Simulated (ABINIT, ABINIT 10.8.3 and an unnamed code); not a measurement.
## PbBrCl (P4/nmm): Bethe-Salpeter spectra with ABINIT

Wanted: excitons and ε₂ of PbBrCl (P4/nmm), with cost.

Calculated with ABINIT 10.8.3 and the unnamed code; LDA and many-body steps on it, plane waves.

Report form: the programs' logs are mostly left out.

### 1. The structure

Symmetry: P4/nmm, No. 129, tetragonal system. The conventional cell has a = 4.703 Å, b = 4.703 Å, c = 7.902 Å, α = 90.00°, β = 90.00°, γ = 90.00°. Nearest to Pb lie 4 Cl at 2.99 Å and 5 Br at 3.18 to 3.48 Å. Nearest to Br lie 5 Pb at 3.18 to 3.48 Å. Nearest to Cl lie 4 Pb at 2.99 Å. Farther neighbours and most contacts between anions are not listed.

Coordinates:

```cif
data_structure
_symmetry_space_group_name_H-M 'P 1'
_symmetry_Int_Tables_number 1
_cell_length_a 4.7031
_cell_length_b 4.7031
_cell_length_c 7.9024
_cell_angle_alpha 90.000
_cell_angle_beta 90.000
_cell_angle_gamma 90.000
_cell_volume 174.79
loop_
_atom_site_label
_atom_site_type_symbol
_atom_site_fract_x
_atom_site_fract_y
_atom_site_fract_z
_atom_site_occupancy
Pb1 Pb 0.50000 0.00000 0.76694 1
Pb2 Pb 0.00000 0.50000 0.23306 1
Br3 Br 0.00000 0.50000 0.63517 1
Br4 Br 0.50000 0.00000 0.36483 1
Cl5 Cl 0.00000 0.00000 0.00000 1
Cl6 Cl 0.50000 0.50000 0.00000 1
```

The cell and positions are those that the Materials Project relaxed with its own functionals (PBE, PBE+U or r2SCAN), kept fixed. Spin-orbit coupling is left out unless a step names it.

### 2. Empty states on the mesh, 2×2×1 mesh, 123 bands

This step: ABINIT 10.8.3; DFT, LDA, plane waves, norm-conserving pseudopotentials.

The sums over transitions need many empty states on a uniform mesh; this step solves for them.

run.abi

```
acell 3*1.0 Angstrom
rprim 
  4.703055000000 0.000000000000 0.000000000000
  0.000000000000 4.703055000000 0.000000000000
  0.000000000000 0.000000000000 7.902407000000
ntypat 3
znucl 82 35 17
natom 6
typat 1 1 2 2 3 3
xred 
  0.500000000000 0.000000000000 0.766938000000
  0.000000000000 0.500000000000 0.233062000000
  0.000000000000 0.500000000000 0.635174000000
  0.500000000000 0.000000000000 0.364826000000
  0.000000000000 0.000000000000 0.000000000000
  0.500000000000 0.500000000000 0.000000000000
pp_dirpath "pseudos"
pseudos "Pb.upf, Br.upf, Cl.upf"
ecut 24
ngkpt 2 2 1
nshiftk 1
shiftk 0 0 0
kptopt 1
chksymbreak 0
iscf -2
irdden 1
istwfk *1
nband 123
nbdbuf 10
tolwfr 1e-09
nstep 60
prtvol 0
indata_prefix "in"
outdata_prefix "out"
tmpdata_prefix "tmp"
```

Command:

```console
$ OMP_NUM_THREADS=1 mpirun -n 4 abinit run.abi > log
```

This step gave:

| Quantity | Value |
| --- | --- |
| gap | 3.633 eV |
| k of the valence top | 0.5, 0.5, 0 |
| k of the conduction bottom | 0.5, 0, 0 |
| least direct gap | 3.742 eV |
| k points computed | 3 |
| lowest point of the top converged band, above the valence top | 32.44 eV |

On this mesh the gap is 3.633 eV.

The density comes from a self-consistent run that is not shown.

### 3. Screening, 2×2×1 mesh, 113 bands, screening to 98 eV

The RPA dielectric matrix is built and inverted for each q.

This step: RPA screening on LDA, plane waves, norm-conserving pseudopotentials.

Changes to run.abi since step 2:

```diff
@@ -24,10 +24,11 @@
 chksymbreak 0
-iscf -2
-irdden 1
 istwfk *1
-nband 123
-nbdbuf 10
-tolwfr 1e-09
-nstep 60
-prtvol 0
+occopt 1
+irdwfk 1
+optdriver 3
+nband 113
+ecuteps 3.6
+inclvkb 2
+awtr 1
+symchi 1
 indata_prefix "in"
```

This step gave:

| Quantity | Value |
| --- | --- |
| ε∞ with local fields, on this mesh, along the program's q direction | 5.911 |
| the same without local fields | 6.879 |
| plasma frequency | 21.02 eV |
| plane waves in the screening matrix | 385 |

Local fields lower ε∞ by 14 %. On a Γ-centred mesh this coarse the value itself is usually too large, while a short band sum pulls it down.

### 4. Self-energy, 2×2×1 mesh, 113 bands, screening to 98 eV

The self-energy is evaluated for the states that the input lists, and the levels follow from it, in one-shot runs by the linearised quasiparticle equation.

This step: G0W0 on LDA, plane waves, norm-conserving pseudopotentials.

Changes to run.abi since step 3:

```diff
@@ -27,8 +27,19 @@
 irdwfk 1
-optdriver 3
+optdriver 4
 nband 113
+gwcalctyp 0
+ecutsigx 24
+symsigma 1
+nkptgw 3
+kptgw 
+  0.5000000000 0.5000000000 0.0000000000
+  0.5000000000 0.0000000000 0.0000000000
+  0.0000000000 0.0000000000 0.0000000000
+bdgw 
+  27 30
+  27 30
+  26 31
 ecuteps 3.6
-inclvkb 2
-awtr 1
-symchi 1
+irdscr 1
+ppmodel 1
 indata_prefix "in"
```

Numbers from this step:

```yaml
g0w0_gap_on_the_points_computed: 4.708 eV
starting_gap_on_the_mesh: 3.633 eV
k_of_the_valence_top: 0.5, 0.5, 0
k_of_the_conduction_bottom: 0.5, 0, 0
least_direct_g0w0_gap_on_the_computed_points: 4.851 eV
```

The gap on the mesh goes from 3.63 eV to 4.71 eV, a correction of +1.08 eV.

The gap opens by 1.075 eV; the next steps shift the empty bands rigidly by 1.075 eV.

### 5. Excitons

Optical absorption needs the electron-hole interaction, solved here in a basis of vertical transitions on the mesh.

This step: Bethe-Salpeter equation on LDA with a scissors shift, plane waves, norm-conserving pseudopotentials.

Changes to run.abi since step 4:

```diff
@@ -27,19 +27,17 @@
 irdwfk 1
-optdriver 4
-nband 113
-gwcalctyp 0
-ecutsigx 24
-symsigma 1
-nkptgw 3
-kptgw 
-  0.5000000000 0.5000000000 0.0000000000
-  0.5000000000 0.0000000000 0.0000000000
-  0.0000000000 0.0000000000 0.0000000000
-bdgw 
-  27 30
-  27 30
-  26 31
+optdriver 99
+bs_calctype 1
+mbpt_sciss 1.075 eV
+bs_loband 17
+nband 36
+bs_exchange_term 1
+bs_coulomb_term 11
+bs_coupling 0
+bs_algorithm 1
+bs_freq_mesh 0 11 0.1 eV
+zcut 0.15 eV
 ecuteps 3.6
+ecutwfn 12
+inclvkb 2
 irdscr 1
-ppmodel 1
 indata_prefix "in"
```

Numbers from this step:

* direct gap of the transition levels: 4.817 eV
* transitions in the window: 384
* first strong exciton (over a fiftieth of the strongest listed): 4.130 eV
* lowest state: 4.108 eV
* binding of the lowest state below the direct gap: 0.7093 eV
* Coulomb term of one mesh cell: 0.7794 eV

The binding is 0.91 times the screened Coulomb term of one mesh cell (0.78 eV), so it is not shown settled.

The lowest state lies at 4.108 eV, 0.709 eV under the direct gap.

Lines within 3 meV are set at the lowest of them, and the highest group, which the list may cut short, is left out. Exciton lines, with heights relative to the strongest:

```tsv
position (eV)	lines merged	oscillator strength, relative
4.108	2	0.4
4.130	2	49
4.140	1	0.3
4.150	1	7.8
4.173	1	0.0
4.181	1	0.7
4.240	1	0.0
4.262	1	0.0
4.305	2	100
4.323	2	0.0
4.327	1	0.1
```

The ε₂ has structure finer than the step of the table below, so its rows give means over 0.25 eV, whole bins alone (the curve runs from 0 to 10.9 eV). Peaks (eV: height): BSE 4.700: 25.6; no electron-hole interaction 5.300: 25.9, 6.300: 11.6; Kohn-Sham, no shift 4.300: 25.9, 5.200: 11.7.

Mean over the three Cartesian directions of q; broadening 0.15 eV; transition window only. Limits: finite bands, cutoff and mesh; exchange with frozen shells missing; no spin-orbit coupling; coarse k mesh; exciton not shown settled in the k mesh. Table of ε₂ by photon energy; means over each step:

```tsv
photon energy (eV)	BSE	no electron-hole interaction	Kohn-Sham, no shift
0.25	0.0157	0.00892	0.0170
0.50	0.0319	0.0181	0.0347
0.75	0.0493	0.0277	0.0538
1.00	0.0687	0.0380	0.0752
1.25	0.0910	0.0493	0.100
1.50	0.117	0.0621	0.130
1.75	0.150	0.0768	0.167
2.00	0.191	0.0941	0.216
2.25	0.246	0.115	0.282
2.50	0.321	0.141	0.376
2.75	0.431	0.173	0.521
3.00	0.604	0.216	0.767
3.25	0.900	0.274	1.26
3.50	1.50	0.357	2.62
3.75	3.12	0.482	6.26
4.00	9.49	0.689	15.0
4.25	19.9	1.08	24.2
4.50	22.1	2.04	19.2
4.75	23.1	4.92	11.5
5.00	13.2	11.5	8.50
5.25	6.44	22.9	10.4
5.50	6.62	21.3	7.58
5.75	6.02	14.0	4.69
6.00	3.51	8.23	2.90
6.25	1.90	10.4	2.09
6.50	1.25	8.50	1.60
6.75	1.16	5.52	2.19
7.00	1.20	3.27	2.45
7.25	1.64	2.35	2.57
7.50	1.51	1.63	2.23
7.75	1.92	2.00	1.19
8.00	1.35	2.40	0.913
8.25	0.979	2.51	0.831
8.50	0.822	2.52	0.801
8.75	0.723	1.42	2.00
9.00	1.26	0.933	3.16
9.25	2.55	0.901	1.97
9.50	2.25	0.732	0.952
9.75	1.66	1.45	0.389
10.00	0.901	3.18	0.260
10.25	0.394	2.30	0.282
10.50	0.372	1.27	0.610
10.75	0.665	0.485	0.796
```

### 6. Triplet (no exchange term)

Changes to run.abi since step 5:

```diff
@@ -31,4 +31,4 @@
 bs_loband 17
-nband 36
-bs_exchange_term 1
+nband 35
+bs_exchange_term 0
 bs_coulomb_term 11
@@ -36,3 +36,3 @@
 bs_algorithm 1
-bs_freq_mesh 0 11 0.1 eV
+bs_freq_mesh 0 9 0.05 eV
 zcut 0.15 eV
```

The lowest triplet lies at 3.984 eV; without spin-orbit coupling triplets are dark, so no spectrum is read.

### 7. Beyond Tamm-Dancoff

Changes to run.abi since step 6:

```diff
@@ -32,5 +32,5 @@
 nband 35
-bs_exchange_term 0
+bs_exchange_term 1
 bs_coulomb_term 11
-bs_coupling 0
+bs_coupling 1
 bs_algorithm 1
```

This step gave:

```yaml
direct_gap_of_the_transition_levels: 4.817 eV
transitions_in_the_window: 336
lowest_state: 4.11 eV
binding_of_the_lowest_state_below_the_direct_gap: 0.7074 eV
coulomb_term_of_one_mesh_cell: 0.7794 eV
```

The binding is 0.91 times the screened Coulomb term of one mesh cell (0.78 eV), so it is not shown settled.

The lowest state lies at 4.110 eV, 0.707 eV under the direct gap.

### 8. Dielectric constant by perturbation theory

This step: unnamed code; DFT, LDA, linear response to an electric field, plane waves, PAW.

ε∞ sets how strongly the crystal screens. Perturbation theory gives it with local fields and without a sum over empty bands.

input.yaml

```yaml
crystal:
  lattice:
    - [4.703055, 0.0, 0.0]
    - [0.0, 4.703055, 0.0]
    - [0.0, 0.0, 7.902407]
  atoms:
    - { symbol: Pb, position: [0.5, 0.0, 0.766938] }
    - { symbol: Pb, position: [0.0, 0.5, 0.233062] }
    - { symbol: Br, position: [0.0, 0.5, 0.635174] }
    - { symbol: Br, position: [0.5, 0.0, 0.364826] }
    - { symbol: Cl, position: [0.0, 0.0, 0.0] }
    - { symbol: Cl, position: [0.5, 0.5, 0.0] }
kpoints:
  mp_grid: { grid: [6, 6, 4] }
hamiltonian:
  xc: lda
scf:
  occupations: { method: fixed }
dielectric: {}
```

Command:

```console
$ dft run input.yaml --threads 4 --pin off --max-ram 5529MiB --backend cpu --events-out ev --progress --plain --runs-dir out
```

Elapsed: 49 s, on 4 threads; peak memory 1.7 GiB.

The field response gives a mean ε∞ of 6.10, which the model screening below takes as its input.

### 9. Model screening

This step: ABINIT 10.8.3; Bethe-Salpeter equation on LDA with a scissors shift, plane waves, norm-conserving pseudopotentials.

Changes to run.abi since step 7:

```diff
@@ -31,8 +31,8 @@
 bs_loband 17
-nband 35
+nband 36
 bs_exchange_term 1
-bs_coulomb_term 11
-bs_coupling 1
-bs_algorithm 1
-bs_freq_mesh 0 9 0.05 eV
+bs_coulomb_term 21
+bs_coupling 0
+bs_algorithm 2
+bs_freq_mesh 0 11 0.1 eV
 zcut 0.15 eV
@@ -41,3 +41,6 @@
 inclvkb 2
-irdscr 1
+mdf_epsinf 6.1
+irdden 1
+bs_haydock_niter 300
+bs_haydock_tol -0.02 0
 indata_prefix "in"
```

Command:

```console
$ OMP_NUM_THREADS=1 mpirun -n 4 abinit run.abi > log
```

This step gave:

| Item | Value |
| --- | --- |
| direct gap of the transition levels | 4.817 eV |
| transitions in the window | 384 |
| Coulomb term of one mesh cell | 0.7559 eV |

The ε₂ has structure finer than the step of the table below, so its rows give means over 0.25 eV, whole bins alone (the curve runs from 0 to 10.9 eV). Peaks (eV: height): BSE 4.700: 25.9; no electron-hole interaction 5.300: 25.9, 6.300: 11.6; Kohn-Sham, no shift 4.300: 25.9, 5.200: 11.7.

Mean over the three Cartesian directions of q; broadening 0.15 eV; transition window only. Limits: finite bands, cutoff and mesh; exchange with frozen shells missing; no spin-orbit coupling; coarse k mesh; exciton not shown settled in the k mesh. Table of ε₂ by photon energy; means over each step:

```tsv
photon energy (eV)	BSE	no electron-hole interaction	Kohn-Sham, no shift
0.25	0.0143	0.00892	0.0170
0.50	0.0291	0.0181	0.0347
0.75	0.0450	0.0277	0.0538
1.00	0.0624	0.0380	0.0752
1.25	0.0823	0.0493	0.100
1.50	0.106	0.0621	0.130
1.75	0.134	0.0768	0.167
2.00	0.170	0.0941	0.216
2.25	0.216	0.115	0.282
2.50	0.279	0.141	0.376
2.75	0.368	0.173	0.521
3.00	0.503	0.216	0.767
3.25	0.724	0.274	1.26
3.50	1.14	0.357	2.62
3.75	2.11	0.482	6.26
4.00	5.49	0.689	15.0
4.25	14.0	1.08	24.2
4.50	21.6	2.04	19.2
4.75	24.4	4.92	11.5
5.00	16.7	11.5	8.50
5.25	8.29	22.9	10.4
5.50	7.46	21.3	7.58
5.75	7.21	14.0	4.69
6.00	4.63	8.23	2.90
6.25	2.43	10.4	2.09
6.50	1.52	8.50	1.60
6.75	1.32	5.52	2.19
7.00	1.29	3.27	2.45
7.25	1.72	2.35	2.57
7.50	1.77	1.63	2.23
7.75	2.04	2.00	1.19
8.00	1.54	2.40	0.913
8.25	1.07	2.51	0.831
8.50	0.913	2.52	0.801
8.75	0.754	1.42	2.00
9.00	1.06	0.933	3.16
9.25	2.42	0.901	1.97
9.50	2.46	0.732	0.952
9.75	1.86	1.45	0.389
10.00	1.11	3.18	0.260
10.25	0.456	2.30	0.282
10.50	0.372	1.27	0.610
10.75	0.663	0.485	0.796
```

### 10. Empty states on the mesh, 4×4×2 mesh, 46 bands

This step: DFT, LDA, plane waves, norm-conserving pseudopotentials.

Changes to run.abi since step 9:

```diff
@@ -19,28 +19,15 @@
 ecut 24
-ngkpt 2 2 1
+ngkpt 4 4 2
 nshiftk 1
-shiftk 0 0 0
-kptopt 1
+shiftk 0.11 0.21 0.31
+kptopt 3
 chksymbreak 0
+iscf -2
+irdden 1
 istwfk *1
-occopt 1
-irdwfk 1
-optdriver 99
-bs_calctype 1
-mbpt_sciss 1.075 eV
-bs_loband 17
-nband 36
-bs_exchange_term 1
-bs_coulomb_term 21
-bs_coupling 0
-bs_algorithm 2
-bs_freq_mesh 0 11 0.1 eV
-zcut 0.15 eV
-ecuteps 3.6
-ecutwfn 12
-inclvkb 2
-mdf_epsinf 6.1
-irdden 1
-bs_haydock_niter 300
-bs_haydock_tol -0.02 0
+nband 46
+nbdbuf 4
+tolwfr 1e-09
+nstep 60
+prtvol 0
 indata_prefix "in"
```

Numbers from this step:

```yaml
gap: 3.092 eV
k_of_the_valence_top: 0.2775, -0.4475, 0.155
k_of_the_conduction_bottom: 0.2775, 0.3025, -0.345
least_direct_gap: 3.142 eV
k_points_computed: 32
lowest_point_of_the_top_converged_band_above_the_valence_top: 10.20 eV
```

On this mesh the gap is 3.092 eV.

### 11. Denser, shifted k mesh (4×4×2)

This step: Bethe-Salpeter equation on LDA with a scissors shift, plane waves, norm-conserving pseudopotentials.

Changes to run.abi since step 10:

```diff
@@ -24,10 +24,23 @@
 chksymbreak 0
-iscf -2
+istwfk *1
+occopt 1
+irdwfk 1
+optdriver 99
+bs_calctype 1
+mbpt_sciss 1.075 eV
+bs_loband 17
+nband 35
+bs_exchange_term 1
+bs_coulomb_term 21
+bs_coupling 0
+bs_algorithm 2
+bs_freq_mesh 0 10 0.1 eV
+zcut 0.15 eV
+ecuteps 3
+ecutwfn 12
+inclvkb 2
+mdf_epsinf 6.1
 irdden 1
-istwfk *1
-nband 46
-nbdbuf 4
-tolwfr 1e-09
-nstep 60
-prtvol 0
+bs_haydock_niter 300
+bs_haydock_tol -0.02 0
 indata_prefix "in"
```

This step gave:

| Quantity | Value |
| --- | --- |
| direct gap of the transition levels | 4.218 eV |
| transitions in the window | 2688 |
| Coulomb term of one mesh cell | 0.3780 eV |

The ε₂ has structure finer than the step of the table below, so its rows give means over 0.5 eV, whole bins alone (the curve runs from 0 to 10 eV). Peaks (eV: height): BSE 4.10: 16.0, 5.30: 11.4; no electron-hole interaction 4.80: 10.6, 6.10: 11.3; Kohn-Sham, no shift 3.70: 10.5, 5.00: 11.2.

Mean over the three Cartesian directions of q; broadening 0.15 eV; transition window only. Limits: finite bands, cutoff and mesh; exchange with frozen shells missing; no spin-orbit coupling; coarse k mesh; exciton not shown settled in the k mesh. Table of ε₂ by photon energy; means over each step:

```tsv
photon energy (eV)	BSE	no electron-hole interaction	Kohn-Sham, no shift
0.5	0.0283	0.0181	0.0368
1.0	0.0613	0.0384	0.0811
1.5	0.106	0.0637	0.146
2.0	0.174	0.0988	0.263
2.5	0.303	0.154	0.560
3.0	0.623	0.255	2.34
3.5	2.23	0.502	8.86
4.0	12.3	1.77	9.24
4.5	10.3	8.02	9.40
5.0	10.2	9.48	10.7
5.5	10.1	9.16	7.52
6.0	5.74	10.8	4.47
6.5	3.08	8.09	2.81
7.0	1.96	4.86	1.87
7.5	1.24	3.01	1.34
8.0	0.955	1.96	1.20
8.5	0.950	1.41	1.26
9.0	1.06	1.19	1.14
9.5	1.35	1.25	0.566
```

### 12. Empty states on the mesh, 4×4×2 mesh, 46 bands

This step: DFT, LDA, plane waves, norm-conserving pseudopotentials.

Changes to run.abi since step 11:

```diff
@@ -24,23 +24,10 @@
 chksymbreak 0
+iscf -2
+irdden 1
 istwfk *1
-occopt 1
-irdwfk 1
-optdriver 99
-bs_calctype 1
-mbpt_sciss 1.075 eV
-bs_loband 17
-nband 35
-bs_exchange_term 1
-bs_coulomb_term 21
-bs_coupling 0
-bs_algorithm 2
-bs_freq_mesh 0 10 0.1 eV
-zcut 0.15 eV
-ecuteps 3
-ecutwfn 12
-inclvkb 2
-mdf_epsinf 6.1
-irdden 1
-bs_haydock_niter 300
-bs_haydock_tol -0.02 0
+nband 46
+nbdbuf 4
+tolwfr 1e-09
+nstep 60
+prtvol 0
 indata_prefix "in"
```

This step gave:

| Quantity | Value |
| --- | --- |
| gap | 3.092 eV |
| k of the valence top | 0.2775, -0.4475, 0.155 |
| k of the conduction bottom | 0.2775, 0.3025, -0.345 |
| least direct gap | 3.142 eV |
| k points computed | 32 |
| lowest point of the top converged band, above the valence top | 10.20 eV |

On this mesh the gap is 3.092 eV.

(Part 1 of 2 ends here.)

[Paths, hosts, dates, memory and timing lines, banners, echoed tables and standing remarks are left out of the program output.]

[Logs are printed without paths, hosts, clocks, repeated set-up lines and the standing remarks that a program may print on its own settings, such as how far it seeks lower states.]

[Runs of the session that timed out or met a known fault of the program may be left out.]

[Hosts, paths, dates, database ids (printed as entryN), source tags and the programs' standing remarks are cut or masked in the printed files.]

[G0W0 gaps are taken among the corrected bands and points alone; a level outside them can change the order at an edge.]

[Where the unnamed code stands beside ABINIT at settings called matched, ABINIT's density can come from a denser mesh and the files from another edition; pairs whose starting gaps differed by over 0.03 eV were left out, so agreement reads better than it is.]
